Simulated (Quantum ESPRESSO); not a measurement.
# Magnetic state of Dy3InC from several starts

Wanted: the moments of Dy3InC and the energy of each order that was tried.

Main program and level: Quantum ESPRESSO 7.5; PBE; plane waves with SSSP 1.3 efficiency PBE potentials, no spin-orbit coupling.

### Step 1. The structure

It takes space group Pm-3m (No. 221, cubic). The conventional cell has a = 4.903 Å, b = 4.903 Å, c = 4.903 Å, α = 90.00°, β = 90.00°, γ = 90.00°. Nearest to Dy lie 2 C at 2.45 Å and 8 Dy at 3.47 Å and 4 In at 3.47 Å. In has 12 Dy at 3.47 Å nearest. Nearest to C lie 6 Dy at 2.45 Å. Farther neighbours are not listed.

Coordinates:

```cif
data_structure
_symmetry_space_group_name_H-M 'P 1'
_symmetry_Int_Tables_number 1
_cell_length_a 4.9032
_cell_length_b 4.9032
_cell_length_c 4.9032
_cell_angle_alpha 90.000
_cell_angle_beta 90.000
_cell_angle_gamma 90.000
_cell_volume 117.88
loop_
_atom_site_label
_atom_site_type_symbol
_atom_site_fract_x
_atom_site_fract_y
_atom_site_fract_z
_atom_site_occupancy
Dy1 Dy 0.50000 0.00000 0.50000 1
Dy2 Dy 0.50000 0.50000 0.00000 1
Dy3 Dy 0.00000 0.50000 0.50000 1
In4 In 0.00000 0.00000 0.00000 1
C5 C 0.50000 0.50000 0.50000 1
```

The cell comes from Materials Project 2023-11-01, a database of computed structures, and need not be the stable phase.

### Step 2. Run 1, typed as ferro +++

The signs are those of the starting moments on the seeded atoms, the atoms that are given a moment.

ASE passes magmoms on as starting_magnetization. pw.x reads values of 1 or more as Bohr magnetons; where all are smaller, it reads them as fractions of the valence charge.

pw.py

```python
from ase import Atoms
from ase.calculators.espresso import Espresso, EspressoProfile

atoms = Atoms(['Dy', 'Dy', 'Dy', 'In', 'C'],
    cell=[[4.9031569, 0.0, 0.0],
         [0.0, 4.9031569, 0.0],
         [0.0, 0.0, 4.9031569]],
    scaled_positions=[[0.5, 0.0, 0.5],
         [0.5, 0.5, 0.0],
         [0.0, 0.5, 0.5],
         [0.0, 0.0, 0.0],
         [0.5, 0.5, 0.5]],
    pbc=True,
    magmoms=[5.0, 5.0, 5.0, 0.0, 0.0])
input_data = {
    'control': {'calculation': 'scf', 'prefix': 'pwscf', 'outdir': './tmp', 'disk_io': 'nowf', 'tprnfor': True, 'tstress': True},
    'system': {'ecutwfc': 50.0, 'ecutrho': 400.0, 'nbnd': 57, 'occupations': 'smearing', 'smearing': 'fd', 'degauss': 0.00734986, 'nspin': 2},
    'electrons': {'conv_thr': 1e-08, 'electron_maxstep': 150, 'mixing_beta': 0.3},
}
atoms.calc = Espresso(
    profile=EspressoProfile(command='mpirun -n 4 pw.x -nk 4', pseudo_dir='pseudo'),
    pseudopotentials={'C': 'C.pbe-n-kjpaw_psl.1.0.0.UPF', 'In': 'In.pbe-dn-rrkjus_psl.0.2.2.UPF', 'Dy': 'Dy.paw.z_20.atompaw.wentzcovitch.v1.2.upf'},
    input_data=input_data,
    kpts=(6, 6, 6),
    koffset=(0, 0, 0))
atoms.get_potential_energy()
energy = atoms.calc.results['free_energy']
print(f'free energy: {energy:.6f} eV')
print('site moments (muB):', atoms.get_magnetic_moments().round(3))
```

espresso.pwi

```
&CONTROL
   calculation      = 'scf'
   tstress          = .true.
   tprnfor          = .true.
   outdir           = './tmp'
   prefix           = 'pwscf'
   disk_io          = 'nowf'
   pseudo_dir       = 'pseudo'
/
&SYSTEM
   nbnd             = 57
   ecutwfc          = 50.0
   ecutrho          = 400.0
   occupations      = 'smearing'
   degauss          = 0.00734986
   smearing         = 'fd'
   nspin            = 2
   starting_magnetization(1) = 5.0
   starting_magnetization(2) = 0.0
   starting_magnetization(3) = 0.0
   ntyp             = 3
   nat              = 5
   ibrav            = 0
/
&ELECTRONS
   electron_maxstep = 150
   conv_thr         = 1e-08
   mixing_beta      = 0.3
/
&IONS
/
&CELL
/
&FCP
/
&RISM
/
ATOMIC_SPECIES
Dy  162.5 Dy.paw.z_20.atompaw.wentzcovitch.v1.2.upf
In  114.818 In.pbe-dn-rrkjus_psl.0.2.2.UPF
C  12.011 C.pbe-n-kjpaw_psl.1.0.0.UPF

K_POINTS automatic
6 6 6  0 0 0

CELL_PARAMETERS angstrom
4.90315690000000 0.00000000000000 0.00000000000000
0.00000000000000 4.90315690000000 0.00000000000000
0.00000000000000 0.00000000000000 4.90315690000000

ATOMIC_POSITIONS angstrom
Dy  2.4515784500 0.0000000000 2.4515784500  
Dy  2.4515784500 2.4515784500 0.0000000000  
Dy  0.0000000000 2.4515784500 2.4515784500  
In  0.0000000000 0.0000000000 0.0000000000  
C  2.4515784500 2.4515784500 2.4515784500
```

Command:

```bash
> OMP_NUM_THREADS=1 python3 pw.py > pw.log
```

What it wrote:

```text
free energy: -33949.356240 eV
site moments (muB): [4.781 4.781 4.781 0.05  0.071]

--- espresso.pwo ---
Program PWSCF v.7.5 starts

Warning: card &CELL ignored
Warning: card &FCP ignored
Warning: card &RISM ignored

     file Dy.paw.z_20.atompaw.wentzcovitch.v1.2.upf: wavefunction(s)  6S 0P 5D 0D 4F 0F renormalized
     file In.pbe-dn-rrkjus_psl.0.2.2.UPF: wavefunction(s)  5S renormalized
     file C.pbe-n-kjpaw_psl.1.0.0.UPF: wavefunction(s)  2S 2P renormalized
     Message from routine setup:
     using ibrav=0 with symmetry is DISCOURAGED, use correct ibrav instead

     K-points division:     npool     =       4
     Subspace diagonalization in iterative solution of the eigenvalue problem:

     G-vector sticks info
     --------------------
     sticks:   dense  smooth     PW     G-vecs:    dense   smooth      PW
     Sum        2733    1361    401               107591    37993    6031

     Using Slab Decomposition

     bravais-lattice index     =            0
     lattice parameter (alat)  =       9.2656  a.u.
     unit-cell volume          =     795.4703 (a.u.)^3
     number of atoms/cell      =            5
     number of atomic types    =            3
     number of electrons       =        77.00
     number of Kohn-Sham states=           57
     kinetic-energy cutoff     =      50.0000  Ry
     charge density cutoff     =     400.0000  Ry
     scf convergence threshold =      1.0E-08
     mixing beta               =       0.3000
     number of iterations used =            8  plain     mixing
     Exchange-correlation= SLA  PW   PBX  PBC
                           (   1   4   3   4   0   0   0)

     celldm(1)=   9.265624  celldm(2)=   0.000000  celldm(3)=   0.000000
     celldm(4)=   0.000000  celldm(5)=   0.000000  celldm(6)=   0.000000

     crystal axes: (cart. coord. in units of alat)
               a(1) = (   1.000000   0.000000   0.000000 )
               a(2) = (   0.000000   1.000000   0.000000 )
               a(3) = (   0.000000   0.000000   1.000000 )

     reciprocal axes: (cart. coord. in units 2 pi/alat)
               b(1) = (  1.000000  0.000000  0.000000 )
               b(2) = (  0.000000  1.000000  0.000000 )
               b(3) = (  0.000000  0.000000  1.000000 )

     PseudoPot. # 1 for Dy read from file:
     Dy.paw.z_20.atompaw.wentzcovitch.v1.2.upf
     Pseudo is Projector augmented-wave + core cor, Zval = 20.0
     Generated using ATOMPAW code
     Shape of augmentation charge: BESSEL
     Using radial grid of 1112 points,  8 beta functions with:
                l(1) =   0
                l(2) =   0
                l(3) =   1
                l(4) =   1
                l(5) =   2
                l(6) =   2
                l(7) =   3
                l(8) =   3
     Q(r) pseudized with 0 coefficients

     PseudoPot. # 2 for In read from file:
     In.pbe-dn-rrkjus_psl.0.2.2.UPF
     Pseudo is Ultrasoft + core correction, Zval = 13.0
     Generated using "atomic" code by A. Dal Corso  v.5.0.99 svn rev. 10869
     Using radial grid of 1241 points,  6 beta functions with:
                l(1) =   0
                l(2) =   0
                l(3) =   1
                l(4) =   1
                l(5) =   2
                l(6) =   2
     Q(r) pseudized with 0 coefficients

     PseudoPot. # 3 for C  read from file:
     C.pbe-n-kjpaw_psl.1.0.0.UPF
     Pseudo is Projector augmented-wave + core cor, Zval =  4.0
     Generated using "atomic" code by A. Dal Corso  v.5.1
     Shape of augmentation charge: PSQ
     Using radial grid of 1073 points,  4 beta functions with:
                l(1) =   0
                l(2) =   0
                l(3) =   1
                l(4) =   1
     Q(r) pseudized with 0 coefficients

     atomic species   valence    mass     pseudopotential
     Dy               20.00   162.50000     Dy( 1.00)
     In               13.00   114.81800     In( 1.00)
     C                 4.00    12.01100     C ( 1.00)

     Starting magnetic structure
     atomic species   magnetization
     Dy              0.250
     In              0.000
     C               0.000

     48 Sym. Ops., with inversion, found

   Cartesian axes

     site n.     atom                  positions (alat units)
         1        Dy     tau(   1) = (   0.5000000   0.0000000   0.5000000  )
         2        Dy     tau(   2) = (   0.5000000   0.5000000   0.0000000  )
         3        Dy     tau(   3) = (   0.0000000   0.5000000   0.5000000  )
         4        In     tau(   4) = (   0.0000000   0.0000000   0.0000000  )
         5        C      tau(   5) = (   0.5000000   0.5000000   0.5000000  )

     number of k points=    20  Fermi-Dirac smearing, width (Ry)=  0.0073
                       cart. coord. in units 2pi/alat
        k(    1) = (   0.0000000   0.0000000   0.0000000), wk =   0.0046296
        k(    2) = (   0.0000000   0.0000000   0.1666667), wk =   0.0277778
        k(    3) = (   0.0000000   0.0000000   0.3333333), wk =   0.0277778
        k(    4) = (   0.0000000   0.0000000  -0.5000000), wk =   0.0138889
        k(    5) = (   0.0000000   0.1666667   0.1666667), wk =   0.0555556
        [... 15 further k-points ...]

     Dense  grid:   107591 G-vectors     FFT dimensions: (  60,  60,  60)

     Smooth grid:    37993 G-vectors     FFT dimensions: (  45,  45,  45)

     Check: negative core charge=   -0.000001
     Generating pointlists ...
     new r_m :   0.2063 (alat units)  1.9110 (a.u.) for type    1
     new r_m :   0.2917 (alat units)  2.7026 (a.u.) for type    2
     new r_m :   0.2063 (alat units)  1.9110 (a.u.) for type    3

     Initial potential from superposition of free atoms

     starting charge      76.9848, renormalised to      77.0000
     Starting wfcs are  109 randomized atomic wfcs
     Checking if some PAW data can be deallocated...

     Self-consistent Calculation

     iteration #  1     ecut=    50.00 Ry     beta= 0.30
     Davidson diagonalization with overlap
     ethr =  1.00E-02,  avg # of iterations =  2.1

     total energy              =   -2492.17300702 Ry
     estimated scf accuracy    <       5.39008484 Ry

     total magnetization       =    10.44 Bohr mag/cell
     absolute magnetization    =    10.50 Bohr mag/cell

     iteration #  2     ecut=    50.00 Ry     beta= 0.30
     Davidson diagonalization with overlap
     ethr =  7.00E-03,  avg # of iterations =  3.9

     total energy              =   -2490.54101215 Ry
     estimated scf accuracy    <      46.89849269 Ry

     total magnetization       =    14.00 Bohr mag/cell
     absolute magnetization    =    14.29 Bohr mag/cell

     iteration #  3     ecut=    50.00 Ry     beta= 0.30
     Davidson diagonalization with overlap
     ethr =  7.00E-03,  avg # of iterations =  2.2

     total energy              =   -2495.02134475 Ry
     estimated scf accuracy    <       0.56231428 Ry

     total magnetization       =    14.70 Bohr mag/cell
     absolute magnetization    =    14.71 Bohr mag/cell

     [... further iterations left out ...]

     iteration # 23     ecut=    50.00 Ry     beta= 0.30
     Davidson diagonalization with overlap
     ethr =  9.80E-10,  avg # of iterations =  3.1

     total energy              =   -2495.23187659 Ry
     estimated scf accuracy    <       0.00000071 Ry

     total magnetization       =    15.03 Bohr mag/cell
     absolute magnetization    =    15.03 Bohr mag/cell

     iteration # 24     ecut=    50.00 Ry     beta= 0.30
     Davidson diagonalization with overlap
     ethr =  9.28E-10,  avg # of iterations =  2.0

     total energy              =   -2495.23187837 Ry
     estimated scf accuracy    <       0.00000022 Ry

     total magnetization       =    15.04 Bohr mag/cell
     absolute magnetization    =    15.04 Bohr mag/cell

     iteration # 25     ecut=    50.00 Ry     beta= 0.30
     Davidson diagonalization with overlap
     ethr =  2.84E-10,  avg # of iterations =  2.0

     total energy              =   -2495.23187848 Ry
     estimated scf accuracy    <       0.00000004 Ry

     total magnetization       =    15.04 Bohr mag/cell
     absolute magnetization    =    15.04 Bohr mag/cell

     iteration # 26     ecut=    50.00 Ry     beta= 0.30
     Davidson diagonalization with overlap
     ethr =  4.55E-11,  avg # of iterations =  2.8

     Magnetic moment per site  (integrated on atomic sphere of radius R)
     atom   1 (R=0.206)  charge= 16.5453  magn=  4.7814
     atom   2 (R=0.206)  charge= 16.5453  magn=  4.7814
     atom   3 (R=0.206)  charge= 16.5453  magn=  4.7814
     atom   4 (R=0.292)  charge= 12.2630  magn=  0.0497
     atom   5 (R=0.206)  charge=  4.0088  magn=  0.0709

     End of self-consistent calculation

     [... lines left out ...]
     the Fermi energy is    12.7638 ev

!    total energy              =   -2495.23187851 Ry
     estimated scf accuracy    <          4.8E-09 Ry
     smearing contrib. (-TS)   =      -0.08033772 Ry
     internal energy E=F+TS    =   -2495.15154079 Ry

     The total energy is F=E-TS. E is the sum of the following terms:
     one-electron contribution =    -537.77422664 Ry
     hartree contribution      =     311.18401029 Ry
     xc contribution           =    -136.38815872 Ry
     ewald contribution        =    -687.04399577 Ry
     one-center paw contrib.   =   -1445.12916995 Ry

     total magnetization       =    15.03 Bohr mag/cell
     absolute magnetization    =    15.04 Bohr mag/cell

     convergence has been achieved in  26 iterations

     Forces acting on atoms (cartesian axes, Ry/au):

     atom    1 type  1   force =     0.00000000    0.00000000    0.00000000
     atom    2 type  1   force =     0.00000000    0.00000000    0.00000000
     atom    3 type  1   force =     0.00000000    0.00000000    0.00000000
     atom    4 type  2   force =     0.00000000    0.00000000    0.00000000
     atom    5 type  3   force =     0.00000000    0.00000000    0.00000000

     Total force =     0.000000     Total SCF correction =     0.000000

     Computing stress (Cartesian axis) and pressure

          total   stress  (Ry/bohr**3)                   (kbar)     P=        0.93
   0.00000632   0.00000000   0.00000000            0.93        0.00        0.00
   0.00000000   0.00000632   0.00000000            0.00        0.93        0.00
   0.00000000   0.00000000   0.00000632            0.00        0.00        0.93

=------------------------------------------------------------------------------=
   JOB DONE.
=------------------------------------------------------------------------------=
```

Wall time 3.9 min (4 MPI ranks of Arm Neoverse V1, shared host); peak memory 1.8 GiB; 15 min of CPU time.

Spin moment in the atom's sphere by atom:

```
atom  spin moment in the atom's sphere (μB)
 Dy1                                   4.78
 Dy2                                   4.78
 Dy3                                   4.78
 In4                                   0.05
  C5                                   0.07
```

Read from the output:

```
smearing term TS       : 1.093 eV
pressure               : 0.093 GPa
magnetization          : 15.04 μB
absolute magnetization : 15.04 μB
final state            : ferromagnetic
```

### Step 3. Run 2, typed as ferri ++−

pw.py, as its differences from that of step 2:

```diff
@@ -13,6 +13,6 @@
     pbc=True,
-    magmoms=[5.0, 5.0, 5.0, 0.0, 0.0])
+    magmoms=[5.0, 5.0, -5.0, 0.0, 0.0])
 input_data = {
     'control': {'calculation': 'scf', 'prefix': 'pwscf', 'outdir': './tmp', 'disk_io': 'nowf', 'tprnfor': True, 'tstress': True},
-    'system': {'ecutwfc': 50.0, 'ecutrho': 400.0, 'nbnd': 57, 'occupations': 'smearing', 'smearing': 'fd', 'degauss': 0.00734986, 'nspin': 2},
+    'system': {'ecutwfc': 50.0, 'ecutrho': 400.0, 'nbnd': 52, 'occupations': 'smearing', 'smearing': 'fd', 'degauss': 0.00734986, 'nspin': 2},
     'electrons': {'conv_thr': 1e-08, 'electron_maxstep': 150, 'mixing_beta': 0.3},
```

Command:

```bash
> OMP_NUM_THREADS=1 python3 pw.py > pw.log
```

What it wrote:

```text
     [... lines left out ...]
AssertionError: ((2, 0), 40)
(The script ended with an error from the calculator.)
--- espresso.pwo ---
Program PWSCF v.7.5 starts
     [... lines left out ...]
     number of atoms/cell      =            5
     [... lines left out ...]
     number of electrons       =        77.00
     number of Kohn-Sham states=           52
     kinetic-energy cutoff     =      50.0000  Ry
     charge density cutoff     =     400.0000  Ry
     scf convergence threshold =      1.0E-08
     [... lines left out ...]
     16 Sym. Ops., with inversion, found
     [... lines left out ...]
     number of k points=    40  Fermi-Dirac smearing, width (Ry)=  0.0073
     [... lines left out ...]
     iteration #150     ecut=    50.00 Ry     beta= 0.30
     [... lines left out ...]
     estimated scf accuracy    <       0.00089656 Ry
     total magnetization       =     9.78 Bohr mag/cell
     absolute magnetization    =    10.68 Bohr mag/cell
     [... lines left out ...]
     convergence NOT achieved after 150 iterations: stopping
[key lines of the parts left out:]
total energy              =   -2495.05487224 Ry
```

Run time: 31 min. Hardware: 4 MPI ranks; peak memory 1.9 GiB.

Residual by cycle:

cycle, log10 residual and a bar from the least value:
```
        1        2.3 ##########################
       15        3.0 ##############################
       28        3.1 ##############################
       42        2.5 ##########################
       55        3.1 ##############################
       69        2.0 ########################
       82        2.1 ########################
       96        1.7 ######################
      109        0.2 #############
      123        0.3 ##############
      136       -1.8 #
      150       -1.9
```

The run stopped without converging, so none of its numbers is a property of the system.

After 150 cycles the residual stands at 0.012, against 255 at cycle 76 and a least value of 0.0023.

### Step 4. Run 3, typed as no spin polarisation

pw.py, as its differences from that of step 3:

```diff
@@ -12,7 +12,6 @@
          [0.5, 0.5, 0.5]],
-    pbc=True,
-    magmoms=[5.0, 5.0, -5.0, 0.0, 0.0])
+    pbc=True)
 input_data = {
     'control': {'calculation': 'scf', 'prefix': 'pwscf', 'outdir': './tmp', 'disk_io': 'nowf', 'tprnfor': True, 'tstress': True},
-    'system': {'ecutwfc': 50.0, 'ecutrho': 400.0, 'nbnd': 52, 'occupations': 'smearing', 'smearing': 'fd', 'degauss': 0.00734986, 'nspin': 2},
+    'system': {'ecutwfc': 50.0, 'ecutrho': 400.0, 'nbnd': 49, 'occupations': 'smearing', 'smearing': 'fd', 'degauss': 0.00734986},
     'electrons': {'conv_thr': 1e-08, 'electron_maxstep': 150, 'mixing_beta': 0.3},
@@ -28,2 +27 @@
 print(f'free energy: {energy:.6f} eV')
-print('site moments (muB):', atoms.get_magnetic_moments().round(3))
```

Command:

```bash
> OMP_NUM_THREADS=1 python3 pw.py > pw.log
```

What it wrote:

```text
     [... lines left out ...]
free energy: -33939.202693 eV
--- espresso.pwo ---
Program PWSCF v.7.5 starts
     [... lines left out ...]
     number of atoms/cell      =            5
     [... lines left out ...]
     number of electrons       =        77.00
     number of Kohn-Sham states=           49
     kinetic-energy cutoff     =      50.0000  Ry
     charge density cutoff     =     400.0000  Ry
     scf convergence threshold =      1.0E-08
     [... lines left out ...]
     48 Sym. Ops., with inversion, found
     [... lines left out ...]
     number of k points=    20  Fermi-Dirac smearing, width (Ry)=  0.0073
     [... lines left out ...]
     iteration # 22     ecut=    50.00 Ry     beta= 0.30
     [... lines left out ...]
     the Fermi energy is    12.6024 ev
!    total energy              =   -2494.48560648 Ry
     estimated scf accuracy    <          5.1E-09 Ry
     smearing contrib. (-TS)   =      -0.15637914 Ry
     [... lines left out ...]
     convergence has been achieved in  22 iterations
     [... lines left out ...]
     Total force =     0.000000     Total SCF correction =     0.000000
     [... lines left out ...]
          total   stress  (Ry/bohr**3)                   (kbar)     P=        1.32
     [... lines left out ...]
```

Elapsed: 99 s, on 4 MPI ranks; peak memory 1.6 GiB; 6.5 min of CPU time.

This step gave:

- smearing term TS: 2.128 eV
- pressure: 0.1316 GPa
- final state: non-magnetic (no spin polarisation)

### Step 5. Energies of the orders

An order is kept where moments of 0.15 μB or more survive with the typed signs; meshes match where a doubled cell samples the same k points as the first cell.

Orders:

```
               start    final state  typed order kept  energy over the lowest (meV a seeded atom)  largest site moment (μB)  net moment (μB a cell of the first run)  mesh matched  CPU time (s)
           ferro +++  ferromagnetic               yes                                           0                     4.781                                    15.03           yes         927.6
no spin polarisation   non-magnetic                 -                                        3385                         0                                        0           yes         392.4
```

### Step 6. Results

| Quantity | Value |
| --- | --- |
| state of the parallel start | ferromagnetic (from ferro +++) |
| largest site moment | 4.78 μB |
| state without moments | 3385 meV a seeded atom higher |

What this shows: No opposed start converged, so the orders are not ranked. Open 4f shells have many stationary orbital fillings, so the state need not be the lowest, and spin-only moments miss the orbital part. Without a U the 4f states are treated as itinerant, which they seldom are. Energies are free energies at an electronic temperature of 1160 K, which lowers moments and differences where the moments are itinerant.

[Logs and program files are shortened in this print: banners, set-up blocks, solver, clock and traceback lines can be left out without a mark of their own.]

[Logs are printed without paths, hosts, clocks, repeated set-up lines and the standing remarks that a program may print on its own settings, such as how far it seeks lower states.]

[Hosts, paths, dates, database ids (printed as entryN), source tags and the programs' standing remarks are cut or masked in the printed files.]

[Where a cell is said to come from a database of computed structures, the database is the Materials Project.]
